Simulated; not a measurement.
## GaCuSe2 (I-42d): a sound gap and some common mistakes

Aim: a reference run on GaCuSe2 (I-42d), then inputs with one mistake each.

Program: an electronic-structure code. Level of theory: DFT, PBE, plane waves, PAW; PAW set soft_1. Results are calculated unless marked as measured.

In doubt: too few empty bands were carried (step 5), so the values of those runs are not to be relied on.

## (1) Set-up

Symmetry: I-42d, No. 122, tetragonal system. Conventional cell: a = 5.619 Å, b = 5.619 Å, c = 11.026 Å, α = 90.00°, β = 90.00°, γ = 90.00°. Ga has 4 Se at 2.42 Å nearest. Nearest to Cu lie 4 Se at 2.42 Å. Se has 2 Ga at 2.42 Å and 2 Cu at 2.42 Å nearest. Farther neighbours and most contacts between anions are not listed.

The cell and positions come from the Crystallography Open Database and are kept as given unless a step says otherwise.

## (2) The sound run: PBE bands

Levels along a band path, at the cheap level, show where the edges lie and whether the meshes to come will hold them.

Input file input.yaml:

```yaml
crystal:
  lattice:
    - [-2.80955, 2.80955, 5.513]
    - [2.80955, -2.80955, 5.513]
    - [2.80955, 2.80955, -5.513]
  atoms:
    - { symbol: Ga, position: [0.5, 0.5, 0.0] }
    - { symbol: Ga, position: [0.25, 0.75, 0.5] }
    - { symbol: Cu, position: [0.0, 0.0, 0.0] }
    - { symbol: Cu, position: [0.75, 0.25, 0.5] }
    - { symbol: Se, position: [0.375, 0.37562, 0.50062] }
    - { symbol: Se, position: [0.62438, 0.125, 0.99938] }
    - { symbol: Se, position: [0.875, 0.87438, 0.49938] }
    - { symbol: Se, position: [0.12562, 0.625, 0.00062] }
kpoints:
  mp_grid: { grid: [6, 6, 6] }
  band_path:
    path:
      - [[0.0, 0.0, 0.0], [0.0, 0.0, 0.5], [0.25, 0.25, 0.25], [0.0, 0.5, 0.0], [0.0, 0.0, 0.0], [0.5, 0.5, -0.5], [0.31492883, 0.68507117, -0.31492883]]
      - [[-0.31492883, 0.31492883, 0.31492883], [0.0, 0.0, 0.0]]
      - [[0.0, 0.0, 0.5], [-0.12985765, 0.12985765, 0.5]]
      - [[0.5, 0.5, -0.12985765], [0.5, 0.5, -0.5]]
    npoints: 10
hamiltonian:
  xc: pbe
  pseudopotentials: { kind: paw, paw: { folder: soft_1 } }
scf:
  occupations: { method: fermi_dirac, width: 0.02 }
  n_extra_bands: 6
output:
  eigenvalues: true
  forces: true
  stress: true
  write_density: true
  write_potential: true
  elf: true
  volumetric_format: npy
```

Run with:

```
$ dft run input.yaml --threads 3 --pin off --max-ram 92160MiB --backend cuda --events-out ev --progress --plain --runs-dir out --devices 1 --max-vram 13GiB
```

Numbers of over 12 decimals in the logs are rounded to 6 here.

The program printed:

```text
scf.n_extra_bands = 6 over 64 filled bands (N_el = 128.0): the run solves 70 bands
GPUs: using 1 of 1 available (devices: 1).
Engine: dft, x86_64-unknown-linux-gnu
Pseudopotentials: kind: paw
Pseudopotential: Ga, paw, valence charge 13, recommended cutoff 420 eV (normal), soft_1/Ga.paw
Pseudopotential: Cu, paw, valence charge 19, recommended cutoff 420 eV (normal), soft_1/Cu.paw
Pseudopotential: Se, paw, valence charge 16, recommended cutoff 420 eV (normal), soft_1/Se.paw
Functional definition: PBE
  parameter kappa = 0.804
  parameter beta = 0.066725
  exchange = pbe_x(kappa = kappa, mu = beta*pi^2/3)
  correlation = pbe_c(beta = beta)
device memory: the entry about to start is reckoned to put 5.8 GiB on a device that reports 39.6 GiB free (of which the cap on the GPU budget leaves the run 13.0 GiB)
GPU FFT provider: cuFFT
GPU libraries: cuBLAS 13.8.2, cuFFT 12.4.0, cuSOLVER 12.3.4
Crystal: 8 atoms, lattice volume = 174.069 Å³
Basis set: ecut = 420 eV, 3451 PW (Γ), exchange–correlation on 96×96×96 points (8 copies of the dense FFT grid, shifted against one another)
Bands: 70, of which v1, the nominal top of the filled ones, is band 64 counted from 1 (63 counted from 0)
Symmetry: 8 space group operations
Space group: I-42d (ITA 122), of the structure as read, at distance tolerance 5.6e-5 Å
k-points: 30 of 216 (time reversal used)
Non-local potential: Ga, projectors of the file, l = 0: 2, l = 1: 2, l = 2: 3, l = 3: 1
Non-local potential: Cu, projectors of the file, l = 0: 3, l = 1: 2, l = 2: 3, l = 3: 1
Non-local potential: Se, projectors of the file, l = 0: 2, l = 1: 2, l = 2: 3, l = 3: 1
PAW form: soft (Blöchl's): semilocal exchange-correlation on the pseudo side does not see the compensation charge
PAW one-centre angular grid: Ga, 590 points (default); XC on 64 Gauss nodes
PAW one-centre angular grid: Cu, 590 points (default); XC on 64 Gauss nodes
PAW one-centre angular grid: Se, 590 points (default); XC on 64 Gauss nodes
Initial density: superposition of atomic densities (chi_scale 0.1, normalization cell, long waves kept (reshape's long-wave potential 0.00 eV rms))
Initial wavefunctions: pseudopotential atomic-orbital guess
GPU buffer pool allocated for 110592 grid points (all kernels)
GPU transforms: local potential and band sums: pruned to the plane-wave sphere, on 45×45×45
Functional: x = pbe(κ = 0.804, μ = 0.219515), c = pbe(β = 0.066725)
SCF iter   1: F=—  HF=-42697.627844 eV  |F-HF|=—  |Δ(HF+E_count)|=         —  Δρ=5.70e-2  dr2=4.12e0  ethr=3.10e-3  ⟨swp⟩=5.5  Hψ=7268  notcnv=0
[...]
SCF iter   8: F=—  HF=-42696.506116 eV  |F-HF|=—  |Δ(HF+E_count)|=   7.84e-4  Δρ=8.31e-4  dr2=5.99e-4  ethr=1.27e-6  ⟨swp⟩=2.0  Hψ=3860  notcnv=0  defer=49
SCF iter   9: F=—  HF=-42696.506607 eV  |F-HF|=—  |Δ(HF+E_count)|=   4.92e-4  Δρ=2.14e-4  dr2=7.50e-5  ethr=4.68e-7  ⟨swp⟩=2.0  Hψ=2692  notcnv=0  defer=49
SCF iter  10: F=—  HF=-42696.505772 eV  |F-HF|=—  |Δ(HF+E_count)|=   8.35e-4  Δρ=6.84e-5  dr2=5.41e-6  ethr=5.86e-8  ⟨swp⟩=2.0  Hψ=2871  notcnv=0  defer=49
SCF iter  11: F=—  HF=-42696.505775 eV  |F-HF|=—  |Δ(HF+E_count)|=   3.57e-6  Δρ=9.44e-6  dr2=1.40e-7  ethr=4.22e-9  ⟨swp⟩=2.0  Hψ=3021  notcnv=0  defer=49
SCF iter  12: F=-42696.505775 eV  HF=-42696.505775 eV  |F-HF|=2.43e-9  |Δ(HF+E_count)|=   3.08e-8  Δρ=7.53e-6  dr2=8.71e-8  ethr=7.81e-11  ⟨swp⟩=15.3  Hψ=25158  notcnv=0
SCF 1 converged in 12 iterations: F = -42696.505775 eV  dr2 = 8.71e-8
[...]
device memory: the entry about to start is reckoned to put 4.3 GiB on a device that reports 39.6 GiB free (of which the cap on the GPU budget leaves the run 13.0 GiB)
NSCF: frozen V_eff on 94 k-points
SCF converged after 12 iterations
Free energy (F): -42696.505775 eV
Harris-Foulkes:  -42696.505775 eV  (|F-HF|=2.43e-9)
Internal energy: -42696.505768 eV  (E = F + TS)
E sigma→0 (E₀):  -42696.505772 eV
Entropy (-TS):   -0.000007 eV (-0.001 meV/atom)
Fermi energy:    8.655004 eV
--- Per-component energies (eV) ---
  E_band       = -2654.572699
  E_kinetic    = 1189.806543
  E_local      = -25672.107611  (includes V_loc(G=0)·N_el)
  E_nonlocal   = 193.796233
  E_hartree    = 12676.838962
  E_xc         = -603.530920
  E_vxc        = -649.709546  (∫ρ·V_xc dr)
  E_paw        = -16145.203856  (= ΣΔE_a)
  E_vpaw       = -3070.064111  (= ΣTr[D̂ρ^β])
  E_aug_tail   = 0.000064  (compensation charges beyond the density's cutoff)
  E_ewald      = -14336.105182
  E_smearing   = -0.000007  (= −TS)
  E_closure    = -0.000000  (closes the sum)
  Σ components = -42696.505775   (vs F -42696.505775, Δ=0.00e0)
--- Forces (eV/Å), atoms counted from 1 ---
  atom   1  Ga    -0.00000000     0.00000000    -0.00000000
  atom   2  Ga     0.00000000     0.00000000    -0.00000000
  atom   3  Cu     0.00000000    -0.00000000    -0.00000000
  atom   4  Cu     0.00000000     0.00000000    -0.00000000
  atom   5  Se    -0.39240881    -0.00000000     0.00000000
  atom   6  Se    -0.00000000     0.39240881    -0.00000000
  atom   7  Se     0.39240881    -0.00000000    -0.00000000
  atom   8  Se    -0.00000000    -0.39240881     0.00000000
  max |Σ_I F_I| component: 5.68e-17 eV/Å
--- Stress (GPa, compression-positive) ---
        2.790173       0.000000       0.000000
        0.000000       2.790173       0.000000
        0.000000       0.000000       2.966385
  P = ⅓ Tr σ = 2.8489 GPa (28.489 kbar)
--- Band table (eV; the first three rows and the last of 30) ---
  k-point 0: bands = [... 60 lower, 7.0088, 8.4101, 8.4101, 8.5380, 8.7717, 10.4448, 10.8130, 12.5284, ... 2 higher]
  k-point 1: bands = [... 60 lower, 7.1242, 7.4335, 8.1780, 8.3381, 9.8847, 10.7234, 11.6081, 12.2554, ... 2 higher]
  k-point 2: bands = [... 60 lower, 7.3216, 7.3716, 7.8547, 8.1623, 10.2839, 10.5211, 11.6542, 12.0026, ... 2 higher]
  k-point 29: bands = [... 60 lower, 7.3113, 7.3113, 7.6285, 7.6285, 10.4157, 10.4157, 10.5002, 10.5002, ... 2 higher]
```

It took 12 s on 1 × NVIDIA H100 80GB HBM3 (shared by 6 runs) with 3 threads of AMD EPYC 7R13 (Zen 3), shared host; peak memory 1.1 GiB.

This step gave:

* pressure: 2.849 GPa
* filled bands: 64
* gap: 0.2338 eV
* valence top at: Γ
* conduction bottom at: Γ
* least direct gap: 0.2338 eV

The gap is direct, at Γ.

## (3) Faulty input 1

input.yaml, the sections that differ from step 2:

```yaml
kpoints:
  mp_grid: { grid: [6, 6, 6] }
  band_path:
    path:
      - [0.0, 0.0, 0.0]
      - [0.0, 0.0, 0.5]
      - [0.25, 0.25, 0.25]
      - [0.0, 0.5, 0.0]
      - [0.5, 0.5, -0.5]
      - [0.31492883, 0.68507117, -0.31492883]
      - [-0.31492883, 0.31492883, 0.31492883]
      - [-0.12985765, 0.12985765, 0.5]
    npoints: 1
scf:
  occupations: { method: fixed }
  n_extra_bands: 6
  max_iter: 3
output:
  eigenvalues: true
  forces: true
  stress: true
# crystal, hamiltonian: as in step 2
```

The program printed:

```text
scf.n_extra_bands = 6 over 64 filled bands (N_el = 128.0): the run solves 70 bands
GPUs: using 1 of 1 available (devices: 1).
[... 10 set-up lines left out ...]
device memory: the entry about to start is reckoned to put 5.8 GiB on a device that reports 56.9 GiB free (of which the cap on the GPU budget leaves the run 13.0 GiB)
GPU FFT provider: cuFFT
GPU libraries: cuBLAS 13.8.2, cuFFT 12.4.0, cuSOLVER 12.3.4
Crystal: 8 atoms, lattice volume = 174.069 Å³
Basis set: ecut = 420 eV, 3451 PW (Γ), exchange–correlation on 96×96×96 points (8 copies of the dense FFT grid, shifted against one another)
Bands: 70, of which v1, the nominal top of the filled ones, is band 64 counted from 1 (63 counted from 0)
[... 2 set-up lines left out ...]
k-points: 30 of 216 (time reversal used)
[... 9 set-up lines left out ...]
GPU buffer pool allocated for 110592 grid points (all kernels)
GPU transforms: local potential and band sums: pruned to the plane-wave sphere, on 45×45×45
[... 1 set-up line left out ...]
SCF iter   1: F=—  HF=-42697.631179 eV  |F-HF|=—  |Δ(HF+E_count)|=         —  Δρ=5.72e-2  dr2=4.16e0  ethr=3.10e-3  ⟨swp⟩=7.2  Hψ=21299  notcnv=0
preconditioner: auto → Resta (q_TF=auto, 2.592 Å⁻¹)  ε∞=5.4  [insulator: Δε(μ)=0.558 eV  Ē_g=11.404 eV  n_scr=60 (ndim 8)  ℏωp=23.9 eV  f_vac=0.054  ε∞_Penn≈5.4]
SCF iter   2: F=—  HF=-42696.886557 eV  |F-HF|=—  |Δ(HF+E_count)|=   7.45e-1  Δρ=4.35e-2  dr2=1.74e0  ethr=3.10e-3  ⟨swp⟩=7.1  Hψ=15126  notcnv=0
SCF iter   3: F=—  HF=-42696.702733 eV  |F-HF|=—  |Δ(HF+E_count)|=   1.84e-1  Δρ=2.45e-2  dr2=8.16e-1  ethr=1.36e-3  ⟨swp⟩=6.5  Hψ=15977  notcnv=0
Error: did not converge after 3 iterations: dr2 = 8.16e-1 (threshold 1.00e-7), under the density mixer `msr1`, which `scf.mixing.algorithm: auto` chose by the deck's other keys (type `scf.mixing.algorithm: msr1` to keep it); at k-index 0, counted from 0 in this SCF's own list of k-points, the highest band that the last eigensolve's fill by count filled, 8.208233 eV, and the lowest that it left empty, 8.687746 eV, lay [...]
```

Run time: 5.8 s. Hardware: 1 × NVIDIA H100 80GB HBM3 (shared by 6 runs) with 3 threads; peak memory 0.92 GiB.

Q: What is the fault?

The run stopped without converging, so none of its numbers is a property of the system.

The program's message: “Error: did not converge after 3 iterations: dr2 = 8.16e-1 (threshold 1.00e-7), under the density mixer `msr1`, which `scf.mixing.algorithm: auto` chose by the deck's other keys (type `scf.mixing.algor …”

The fault: too few SCF iterations. The loop ends before the density is self-consistent.

## (4) Faulty input 2

input.yaml, the sections that differ from step 3:

```yaml
kpoints:
  mp_grid: { grid: [1, 1, 1] }
scf:
  occupations: { method: fermi_dirac, width: 0.02 }
  n_extra_bands: 6
# crystal, hamiltonian, output: as in step 3
```

The program printed:

```text
[...]
GPUs: using 1 of 1 available (devices: 1).
[...]
GPU FFT provider: cuFFT
GPU libraries: cuBLAS 13.8.2, cuFFT 12.4.0, cuSOLVER 12.3.4
Crystal: 8 atoms, lattice volume = 174.069 Å³
Basis set: ecut = 420 eV, 3451 PW (Γ), exchange–correlation on 96×96×96 points (8 copies of the dense FFT grid, shifted against one another)
Bands: 70, of which v1, the nominal top of the filled ones, is band 64 counted from 1 (63 counted from 0)
[... 1 set-up line left out ...]
[...]
k-points: 1
[...]
GPU buffer pool allocated for 110592 grid points (all kernels)
[...]
SCF iter   1: F=—  HF=-42695.127718 eV  |F-HF|=—  |Δ(HF+E_count)|=         —  Δρ=5.92e-2  dr2=3.82e0  ethr=3.10e-3  ⟨swp⟩=6.0  Hψ=226  notcnv=0
[...]
SCF iter  12: F=-42694.186601 eV  HF=-42694.186601 eV  |F-HF|=7.02e-8  |Δ(HF+E_count)|=   1.02e-7  Δρ=7.80e-6  dr2=8.02e-8  ethr=7.81e-11  ⟨swp⟩=9.0  Hψ=310  notcnv=0
SCF 1 converged in 12 iterations: F = -42694.186601 eV  dr2 = 8.02e-8
[...]
SCF converged after 12 iterations
Free energy (F): -42694.186601 eV
[...]
Internal energy: -42694.183353 eV  (E = F + TS)
E sigma→0 (E₀):  -42694.184977 eV
Entropy (-TS):   -0.003248 eV (-0.406 meV/atom)
Fermi energy:    8.691952 eV
[...]
--- Forces (eV/Å), atoms counted from 1 ---
  atom   1  Ga    -0.00000000     0.00000000     0.00000000
  atom   2  Ga     0.00000000    -0.00000000    -0.00000000
  atom   3  Cu    -0.00000000     0.00000000    -0.00000000
  atom   4  Cu    -0.00000000    -0.00000000    -0.00000000
  atom   5  Se    -0.14194983     0.00000000     0.00000000
  atom   6  Se     0.00000000     0.14194983     0.00000000
  atom   7  Se     0.14194983     0.00000000     0.00000000
  atom   8  Se     0.00000000    -0.14194983     0.00000000
  max |Σ_I F_I| component: 3.81e-25 eV/Å
--- Stress (GPa, compression-positive) ---
        7.839128       0.000000      -0.000000
       -0.000000       7.839128       0.000000
        0.000000       0.000000      -5.200024
  P = ⅓ Tr σ = 3.4927 GPa (34.927 kbar)
--- Band table (eV) ---
  k-point 0: bands = [... 60 lower, 7.0251, 8.4543, 8.4543, 8.5921, 8.7917, 10.4410, 10.8466, 12.5225, ... 2 higher]
```

The job ended after 4.5 s (1 × NVIDIA H100 80GB HBM3 (shared by 6 runs) with 3 threads; peak memory 0.88 GiB).

It printed:

```
Fermi energy     : 8.692 eV
pressure         : 3.493 GPa
gap              : 0.1996 eV
least direct gap : 0.1996 eV
```

Q: What is wrong here?

The run ended normally, though the input holds a fault or crude settings.

The fault: gap read at the zone centre alone. One k point gives a poor density, and only the levels at Γ. The gap by band count reads 0.20 eV against 0.23 eV.

## (5) Faulty input 3

input.yaml, the sections that differ from step 4:

```yaml
kpoints:
  mp_grid: { grid: [6, 6, 6] }
  band_path:
    path:
      - [0.0, 0.0, 0.0]
      - [0.0, 0.0, 0.5]
      - [0.25, 0.25, 0.25]
      - [0.0, 0.5, 0.0]
      - [0.5, 0.5, -0.5]
      - [0.31492883, 0.68507117, -0.31492883]
      - [-0.31492883, 0.31492883, 0.31492883]
      - [-0.12985765, 0.12985765, 0.5]
    npoints: 1
scf:
  occupations: { method: fermi_dirac, width: 2.5 }
  n_extra_bands: 24
# crystal, hamiltonian, output: as in step 4
```

The program printed:

```text
[...]
GPUs: using 1 of 1 available (devices: 1).
[...]
GPU FFT provider: cuFFT
GPU libraries: cuBLAS 13.8.2, cuFFT 12.4.0, cuSOLVER 12.3.4
Crystal: 8 atoms, lattice volume = 174.069 Å³
Basis set: ecut = 420 eV, 3451 PW (Γ), exchange–correlation on 96×96×96 points (8 copies of the dense FFT grid, shifted against one another)
Bands: 88, of which v1, the nominal top of the filled ones, is band 64 counted from 1 (63 counted from 0)
[... 1 set-up line left out ...]
[...]
k-points: 30 of 216 (time reversal used)
[...]
GPU buffer pool allocated for 110592 grid points (all kernels)
[...]
SCF iter   1: F=—  HF=-42734.946091 eV  |F-HF|=—  |Δ(HF+E_count)|=         —  Δρ=1.36e-1  dr2=3.04e1  ethr=3.10e-3  ⟨swp⟩=6.6  Hψ=9702  notcnv=0
[...]
SCF iter  10: F=-42731.425661 eV  HF=-42731.425662 eV  |F-HF|=8.78e-8  |Δ(HF+E_count)|=   4.87e-8  Δρ=6.17e-6  dr2=8.75e-8  ethr=7.81e-11  ⟨swp⟩=5.0  Hψ=10889  notcnv=0
WARN: the bands leave out some 7.226e-2 electrons a cell, over the threshold 1e-3 (by scf.eigensolver.empty_state_threshold): the first level above them, at 20.0384 eV, would hold 2.325e-2 of 2 at k-index 16, k = (0.1667, 0.3333, 0.1667) — raise scf.n_extra_bands (try 199 bands in all)
SCF 1 converged in 10 iterations: F = -42731.425661 eV  dr2 = 8.75e-8
[...]
NSCF: frozen V_eff on 8 k-points
SCF converged after 10 iterations
Free energy (F): -42731.425661 eV
[...]
Internal energy: -42653.950821 eV  (E = F + TS)
E sigma→0 (E₀):  -42692.688241 eV
Entropy (-TS):   -77.474841 eV (-9684.355 meV/atom)
Fermi energy:    8.931337 eV
[...]
--- Forces (eV/Å), atoms counted from 1 ---
  atom   1  Ga    -0.00000000     0.00000000     0.00000000
  atom   2  Ga    -0.00000000    -0.00000000     0.00000000
  atom   3  Cu     0.00000000     0.00000000     0.00000000
  atom   4  Cu     0.00000000     0.00000000     0.00000000
  atom   5  Se    -0.67165933     0.00000000    -0.00000000
  atom   6  Se    -0.00000000     0.67165933    -0.00000000
  atom   7  Se     0.67165933     0.00000000     0.00000000
  atom   8  Se     0.00000000    -0.67165933    -0.00000000
  max |Σ_I F_I| component: 2.78e-18 eV/Å
--- Stress (GPa, compression-positive) ---
       27.985366      -0.000000       0.000000
       -0.000000      27.985366      -0.000000
        0.000000      -0.000000      27.327628
  P = ⅓ Tr σ = 27.7661 GPa (277.661 kbar)
--- Band table (eV; the first three rows and the last of 30) ---
  k-point 0: bands = [... 60 lower, 5.0606, 7.2286, 7.2286, 7.3136, 8.4664, 10.1649, 10.4320, 12.6148, ... 20 higher]
  k-point 1: bands = [... 60 lower, 5.4538, 5.8567, 6.8883, 7.1402, 9.6030, 10.4319, 11.4091, 12.0974, ... 20 higher]
  k-point 2: bands = [... 60 lower, 5.7738, 6.0313, 6.3163, 6.8677, 10.1693, 10.3810, 11.2899, 11.4515, ... 20 higher]
  k-point 29: bands = [... 60 lower, 5.9147, 5.9147, 6.0739, 6.0739, 10.2054, 10.2054, 10.2380, 10.2380, ... 20 higher]
```

Run time: 8.9 s. Hardware: 1 × NVIDIA H100 80GB HBM3 (shared by 6 runs) with 3 threads; peak memory 1 GiB; 11 s of CPU time.

It printed:

```
Fermi energy     : 8.931 eV
pressure         : 27.77 GPa
gap              : 1.153 eV
least direct gap : 1.153 eV
```

Question: What is wrong here?

The run ended normally, though the input holds a fault or crude settings.

The fault: smearing of electronvolts. Such a width moves electrons across the gap and changes the density. The gap by band count reads 1.15 eV against 0.23 eV.

## (6) Summary of results

```yaml
sound_run: gap 0.23 eV
too_few_scf_iterations: not converged
gap_read_at_the_zone_centre_alone: converged, gap 0.20 eV
smearing_of_electronvolts: converged, gap 1.15 eV
```

2 of the 3 faulty inputs ran to the end and printed a gap: a normal exit is no proof of a sound input, and warnings, forces and pressure in the log are worth a look.

[Paths, hosts, dates, memory and timing lines, banners, echoed tables and standing remarks are left out of the program output.]

[Logs are printed without paths, hosts, clocks, repeated set-up lines and the standing remarks that a program may print on its own settings, such as how far it seeks lower states.]

[Runs of the session that timed out or met a known fault of the program may be left out.]

[Cells called generated may have been cut or substituted from an entry of the Crystallography Open Database or the Materials Project.]

[Hosts, paths, dates, database ids (printed as entryN), source tags and the programs' standing remarks are cut or masked in the printed files.]
